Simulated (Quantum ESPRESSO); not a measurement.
## SiC (Moissanite): modes at Γ and the response to a field

Which modes does SiC (Moissanite) have at the zone centre?

Method: DFT LDA, scalar-relativistic, plane waves, PseudoDojo norm-conserving pseudopotentials, in Quantum ESPRESSO 7.5.

### 1. The starting structure

It takes space group P6_3mc (No. 186, hexagonal). The conventional cell has a = 3.076 Å, b = 3.076 Å, c = 5.048 Å, α = 90.00°, β = 90.00°, γ = 120.00°. Nearest to Si lie 4 C at 1.87 to 1.94 Å. Nearest to C lie 4 Si at 1.87 to 1.94 Å. Farther neighbours are not listed.

### 2. A first look

A cheap run with smearing and empty bands tells whether the crystal has a gap, which decides between fixed occupations and smearing later on.

The input, probe.in:

```
 &control
    calculation='scf',
    prefix='x',
    outdir='./tmp',
    pseudo_dir='./pseudo',
    tprnfor=.true.,
    tstress=.true.,
    verbosity='high',
 /
 &system
    ibrav=0,
    nat=4,
    ntyp=2,
    ecutwfc=90.0,
    occupations='smearing',
    smearing='gaussian',
    degauss=0.01,
 /
 &electrons
    conv_thr=1.0d-07,
    mixing_beta=0.7,
    electron_maxstep=100,
 /
ATOMIC_SPECIES
 Si     28.0850  Si.upf
 C      12.0110  C.upf
CELL_PARAMETERS angstrom
     3.076000000    0.000000000    0.000000000
    -1.538000000    2.663894140    0.000000000
     0.000000000    0.000000000    5.048000000
ATOMIC_POSITIONS crystal
 Si     0.333333330   0.666666670   0.000000000
 Si     0.666666670   0.333333330   0.500000000
 C      0.333333330   0.666666670   0.385000000
 C      0.666666670   0.333333330   0.885000000
K_POINTS automatic
 6 6 4 0 0 0
```

Command:

```bash
$ OMP_NUM_THREADS=1 mpirun -n 8 pw.x -nk 8 -in probe.in > probe.out
```

The program printed:

```text
[banners, grids, parts of the stress and lines that vanish by symmetry left out]
Program PWSCF v.7.5
     Message from routine setup:
     using ibrav=0 with symmetry is DISCOURAGED, use correct ibrav instead
[...]
kinetic-energy cutoff     =      90.0000  Ry
     charge density cutoff     =     360.0000  Ry
     scf convergence threshold =      1.0E-07
[...]
Exchange-correlation= SLA  PW   NOGX NOGC
                           (   1   4   0   0   0   0   0)
[...]
12 Sym. Ops. (no inversion) found ( 6 have fractional translation)
[...]
(     0          1          0      )
                  (     0          0          1      )
[...]
(  0.0000000  1.0000000  0.0000000 )
                  (  0.0000000  0.0000000  1.0000000 )
[...]
(     0         -1          0      )       ( -0.0000000 )
[...]
(     0          0          1      )
[...]
( -0.8660254 -0.5000000  0.0000000 )
                  (  0.0000000  0.0000000  1.0000000 )
[...]
number of k points=    21  Gaussian smearing, width (Ry)=  0.0100
[...]
End of self-consistent calculation
[...]
the Fermi energy is    11.0568 ev
!    total energy              =     -41.26270610 Ry
[...]
convergence has been achieved in  10 iterations
[...]
atom    1 type  1   force =     0.00000000    0.00000000    0.02810949
     atom    2 type  1   force =     0.00000000   -0.00000000    0.02810949
     atom    3 type  2   force =     0.00000000   -0.00000000   -0.02810949
     atom    4 type  2   force =     0.00000000   -0.00000000   -0.02810949
[...]
Total force =     0.056219     Total SCF correction =     0.000002
[...]
total   stress  (Ry/bohr**3)                   (kbar)     P=      -44.46
[...]
XML data file, charge density, pseudopotentials, collected wavefunctions

   JOB DONE.
```

It took 3.9 s on 8 MPI ranks of Arm Neoverse V1, shared host.

Read from the output:

- volume per atom: 10.34 Å³
- pressure: -4.446 GPa
- gap on the k-mesh: 2.222 eV

A gap of 2.2 eV opens on this mesh, so the crystal is taken as an insulator; the start stands at -4.4 GPa.

### 3. Relaxation

The relaxation runs at a cutoff a fifth above that of the response, since stress converges more slowly with the basis than frequencies do. Forces and stress are brought to rest with tight thresholds.

The input, relax.in:

```
 &control
    calculation='vc-relax',
    prefix='x',
    outdir='./tmp',
    pseudo_dir='./pseudo',
    tprnfor=.true.,
    tstress=.true.,
    forc_conv_thr=2.0d-05,
    etot_conv_thr=1.0d-07,
    nstep=40,
 /
 &system
    ibrav=0,
    nat=4,
    ntyp=2,
    ecutwfc=108,
    occupations='fixed',
    nbnd=10,
 /
 &electrons
    conv_thr=1.0d-11,
    mixing_beta=0.7,
    electron_maxstep=100,
 /
 &ions
 /
 &cell
    press_conv_thr=0.2,
 /
ATOMIC_SPECIES
 Si     28.0850  Si.upf
 C      12.0110  C.upf
CELL_PARAMETERS angstrom
     3.076000000    0.000000000    0.000000000
    -1.538000000    2.663894140    0.000000000
     0.000000000    0.000000000    5.048000000
ATOMIC_POSITIONS crystal
 Si     0.333333330   0.666666670   0.000000000
 Si     0.666666670   0.333333330   0.500000000
 C      0.333333330   0.666666670   0.385000000
 C      0.666666670   0.333333330   0.885000000
K_POINTS automatic
 9 9 6 0 0 0
```

Command:

```bash
$ OMP_NUM_THREADS=1 mpirun -n 8 pw.x -nk 8 -in relax.in > relax.out
```

The program printed:

```text
[banners, grids, parts of the stress and lines that vanish by symmetry left out]
[banner, memory and clock lines left out]
Program PWSCF v.7.5

[...]
kinetic-energy cutoff     =     108.0000  Ry
     charge density cutoff     =     432.0000  Ry
     scf convergence threshold =      1.0E-11
[...]
energy convergence thresh.=      1.0E-07
     force convergence thresh. =      2.0E-05
     press convergence thresh. =      2.0E-01
     Exchange-correlation= SLA  PW   NOGX NOGC
                           (   1   4   0   0   0   0   0)
[...]
12 Sym. Ops. (no inversion) found ( 6 have fractional translation)
[...]
number of k points=    48
[...]
End of self-consistent calculation
[...]
highest occupied, lowest unoccupied level (ev):     9.5508   11.7761
!    total energy              =     -41.26343363 Ry
[...]
convergence has been achieved in  17 iterations
[...]
atom    1 type  1   force =     0.00000000    0.00000000    0.02839432
     atom    2 type  1   force =     0.00000000   -0.00000000    0.02839432
     atom    3 type  2   force =     0.00000000    0.00000000   -0.02839432
     atom    4 type  2   force =    -0.00000000   -0.00000000   -0.02839432
     Total force =     0.056789     Total SCF correction =     0.000000
[...]
total   stress  (Ry/bohr**3)                   (kbar)     P=      -44.47
[...]
number of bfgs steps    =   0
[...]
CELL_PARAMETERS (angstrom)
[...]
ATOMIC_POSITIONS (crystal)
Si               0.3333333300        0.6666666700        0.0029765501
Si               0.6666666700        0.3333333300        0.5029765501
C                0.3333333300        0.6666666700        0.3820234499
C                0.6666666700        0.3333333300        0.8820234499
[...]
New effective cutoffs (rho, wfc):  441.64  110.64
[...]
c_bands:  1 eigenvalues not converged
[...]
End of self-consistent calculation
[...]
highest occupied, lowest unoccupied level (ev):     9.7011   11.9192
!    total energy              =     -41.26660483 Ry
[...]
convergence has been achieved in   8 iterations
[...]
atom    1 type  1   force =     0.00000000   -0.00000000    0.00855177
     atom    2 type  1   force =    -0.00000000   -0.00000000    0.00855177
     atom    3 type  2   force =    -0.00000000    0.00000000   -0.00855177
     atom    4 type  2   force =     0.00000000   -0.00000000   -0.00855177
     Total force =     0.017104     Total SCF correction =     0.000001
[...]
total   stress  (Ry/bohr**3)                   (kbar)     P=        2.85
[...]
number of bfgs steps    =   1
[...]
CELL_PARAMETERS (angstrom)
[...]
ATOMIC_POSITIONS (crystal)
[...]
New effective cutoffs (rho, wfc):  440.01  110.13
[...]
End of self-consistent calculation
[...]
highest occupied, lowest unoccupied level (ev):     9.6786   11.8577
!    total energy              =     -41.26691891 Ry
[...]
convergence has been achieved in   6 iterations
[...]
atom    1 type  1   force =     0.00000000    0.00000000    0.00143911
     atom    2 type  1   force =     0.00000000    0.00000000    0.00143911
     atom    3 type  2   force =    -0.00000000   -0.00000000   -0.00143911
     atom    4 type  2   force =     0.00000000   -0.00000000   -0.00143911
     Total force =     0.002878     Total SCF correction =     0.000002
[...]
total   stress  (Ry/bohr**3)                   (kbar)     P=        2.90
[...]
number of bfgs steps    =   2
[...]
CELL_PARAMETERS (angstrom)
[...]
ATOMIC_POSITIONS (crystal)
[...]
New effective cutoffs (rho, wfc):  438.28  109.58
[...]
End of self-consistent calculation
[...]
highest occupied, lowest unoccupied level (ev):     9.6793   11.8176
!    total energy              =     -41.26696742 Ry
[...]
convergence has been achieved in   6 iterations
[...]
atom    1 type  1   force =    -0.00000000    0.00000000   -0.00004501
     atom    2 type  1   force =    -0.00000000   -0.00000000   -0.00004501
     atom    3 type  2   force =     0.00000000    0.00000000    0.00004501
     atom    4 type  2   force =     0.00000000    0.00000000    0.00004501
     Total force =     0.000090     Total SCF correction =     0.000000
[...]
total   stress  (Ry/bohr**3)                   (kbar)     P=        0.35
[...]
number of bfgs steps    =   3
[...]
CELL_PARAMETERS (angstrom)
[...]
ATOMIC_POSITIONS (crystal)
[...]
New effective cutoffs (rho, wfc):  438.20  109.56
[...]
End of self-consistent calculation
[...]
highest occupied, lowest unoccupied level (ev):     9.6767   11.8165
!    total energy              =     -41.26696750 Ry
[...]
convergence has been achieved in   7 iterations
[...]
atom    1 type  1   force =    -0.00000000   -0.00000000   -0.00000819
     atom    2 type  1   force =     0.00000000   -0.00000000   -0.00000819
     atom    3 type  2   force =    -0.00000000   -0.00000000    0.00000819
     atom    4 type  2   force =     0.00000000    0.00000000    0.00000819
     Total force =     0.000016     Total SCF correction =     0.000000
[...]
total   stress  (Ry/bohr**3)                   (kbar)     P=       -0.04
[...]
bfgs converged in   5 scf cycles and   4 bfgs steps
[...]
End of BFGS Geometry Optimization
     Final enthalpy           =     -41.2669675008 Ry
     File ./tmp/x.bfgs deleted, as requested
[...]
CELL_PARAMETERS (angstrom)
[...]
ATOMIC_POSITIONS (crystal)
[...]
C                0.3333333300        0.6666666700        0.3804033589
C                0.6666666700        0.3333333300        0.8804033589
[...]
Final scf calculation at the relaxed structure.
[...]
kinetic-energy cutoff     =     108.0000  Ry
     charge density cutoff     =     432.0000  Ry
     scf convergence threshold =      2.3E-13
[...]
press convergence thresh. =      2.0E-01
     Exchange-correlation= SLA  PW   NOGX NOGC
                           (   1   4   0   0   0   0   0)
[...]
12 Sym. Ops. (no inversion) found ( 6 have fractional translation)
[...]
number of k points=    48
[...]
End of self-consistent calculation
[...]
highest occupied, lowest unoccupied level (ev):     9.6767   11.8165
!    total energy              =     -41.26696358 Ry
[...]
convergence has been achieved in  14 iterations
[...]
atom    1 type  1   force =    -0.00000000   -0.00000000   -0.00000823
     atom    2 type  1   force =    -0.00000000    0.00000000   -0.00000823
     atom    3 type  2   force =    -0.00000000    0.00000000    0.00000823
     atom    4 type  2   force =     0.00000000   -0.00000000    0.00000823
     Total force =     0.000016     Total SCF correction =     0.000000
[...]
total   stress  (Ry/bohr**3)                   (kbar)     P=       -0.03
[...]
XML data file, charge density, pseudopotentials, collected wavefunctions
```

Elapsed: 36 s, on 8 MPI ranks; 4.8 min of CPU time.

The steps of the relaxation:

```tsv
step	energy less that of the first step (eV)	largest force (eV/Å)	pressure (GPa)	volume (Å³)
1	0.0000	0.7300	-4.45	41.36
2	-0.0431	0.2199	0.29	40.43
3	-0.0474	0.0370	0.29	40.43
4	-0.0481	0.0012	0.03	40.48
5	-0.0481	0.0002	0.00	40.49
6	-0.0480	0.0002	0.00	40.49
```

```tsv
conventional cell, symmetrised	before	after	change
a (Å)	3.076	3.054	-0.7 %
b (Å)	3.076	3.054	-0.7 %
c (Å)	5.048	5.012	-0.7 %
volume (Å³/atom)	10.34	10.12	-2.1 %
```

The atoms that moved most (Å, as changes of fractional coordinates times the final cell):

```tsv
atom	dx	dy	dz	length
C4	0.000	0.000	-0.023	0.023
Si1	0.000	0.000	0.023	0.023
Si2	0.000	0.000	0.023	0.023
C3	0.000	0.000	-0.023	0.023
```

Final coordinates:

```xyz
4
Lattice="3.0540 0.0000 0.0000 -1.5270 2.6449 0.0000 0.0000 0.0000 5.0122" Properties=species:S:1:pos:R:3 pbc="T T T"
Si    0.0000    1.7632    0.0230
Si    1.5270    0.8816    2.5291
C     0.0000    1.7632    1.9067
C     1.5270    0.8816    4.4127
```

The last row of the table of steps is pw.x's closing run on a basis chosen anew for the final cell, so its energy can jump.

Read from the output:

* volume per atom: 10.12 Å³
* pressure: -0.003333 GPa
* gap on the k-mesh: 2.140 eV

The volume changes by -2.1 % from the cell with which this run began.

### 4. Self-consistent run for the response

Perturbation theory inherits every error of the wavefunctions, so the threshold is set near the limit of the arithmetic. With a gap, occupations are fixed, which also allows the response to an electric field.

The input, scf.in:

```
 &control
    calculation='scf',
    prefix='x',
    outdir='./tmp',
    pseudo_dir='./pseudo',
    tprnfor=.true.,
    tstress=.true.,
 /
 &system
    ibrav=0,
    nat=4,
    ntyp=2,
    ecutwfc=90.0,
    occupations='fixed',
    nbnd=10,
 /
 &electrons
    conv_thr=1.0d-12,
    mixing_beta=0.7,
    electron_maxstep=100,
 /
ATOMIC_SPECIES
 Si     28.0850  Si.upf
 C      12.0110  C.upf
CELL_PARAMETERS angstrom
     3.054012649    0.000000000    0.000000000
    -1.527006324    2.644852537    0.000000000
     0.000000000    0.000000000    5.012179951
ATOMIC_POSITIONS crystal
 Si     0.333333333   0.666666667   0.004596641
 Si     0.666666667   0.333333333   0.504596641
 C      0.333333333   0.666666667   0.380403359
 C      0.666666667   0.333333333   0.880403359
K_POINTS automatic
 9 9 6 0 0 0
```

Command:

```bash
$ OMP_NUM_THREADS=1 mpirun -n 8 pw.x -nk 8 -in scf.in > scf.out
```

The program printed:

```text
[banners, grids, parts of the stress and lines that vanish by symmetry left out]
[banner, memory and clock lines left out]
Program PWSCF v.7.5

[...]
kinetic-energy cutoff     =      90.0000  Ry
     charge density cutoff     =     360.0000  Ry
     scf convergence threshold =      1.0E-12
[...]
Exchange-correlation= SLA  PW   NOGX NOGC
                           (   1   4   0   0   0   0   0)
[...]
12 Sym. Ops. (no inversion) found ( 6 have fractional translation)
[...]
number of k points=    48
[...]
End of self-consistent calculation
[...]
highest occupied, lowest unoccupied level (ev):     9.6767   11.8165
!    total energy              =     -41.26694370 Ry
[...]
convergence has been achieved in  17 iterations
[...]
atom    1 type  1   force =     0.00000000   -0.00000000   -0.00000843
     atom    2 type  1   force =     0.00000000    0.00000000   -0.00000843
     atom    3 type  2   force =     0.00000000    0.00000000    0.00000843
     atom    4 type  2   force =     0.00000000    0.00000000    0.00000843
     Total force =     0.000017     Total SCF correction =     0.000000
[...]
total   stress  (Ry/bohr**3)                   (kbar)     P=        0.00
[...]
XML data file, charge density, pseudopotentials, collected wavefunctions
```

Run time: 8.5 s. Hardware: 8 MPI ranks; 68 s of CPU time.

Numbers from this step:

| Item | Value |
| --- | --- |
| pressure | 6.67e-4 GPa |

The cell stands at 6.7e-4 GPa, close enough for phonons.

(Part 1 of 3 ends here.)

[Host names and launcher messages were left out of these logs when they were recorded.]

[Logs are printed without paths, hosts, clocks, repeated set-up lines and the standing remarks that a program may print on its own settings, such as how far it seeks lower states.]

[Hosts, paths, dates, database ids (printed as entryN), source tags and the programs' standing remarks are cut or masked in the printed files.]
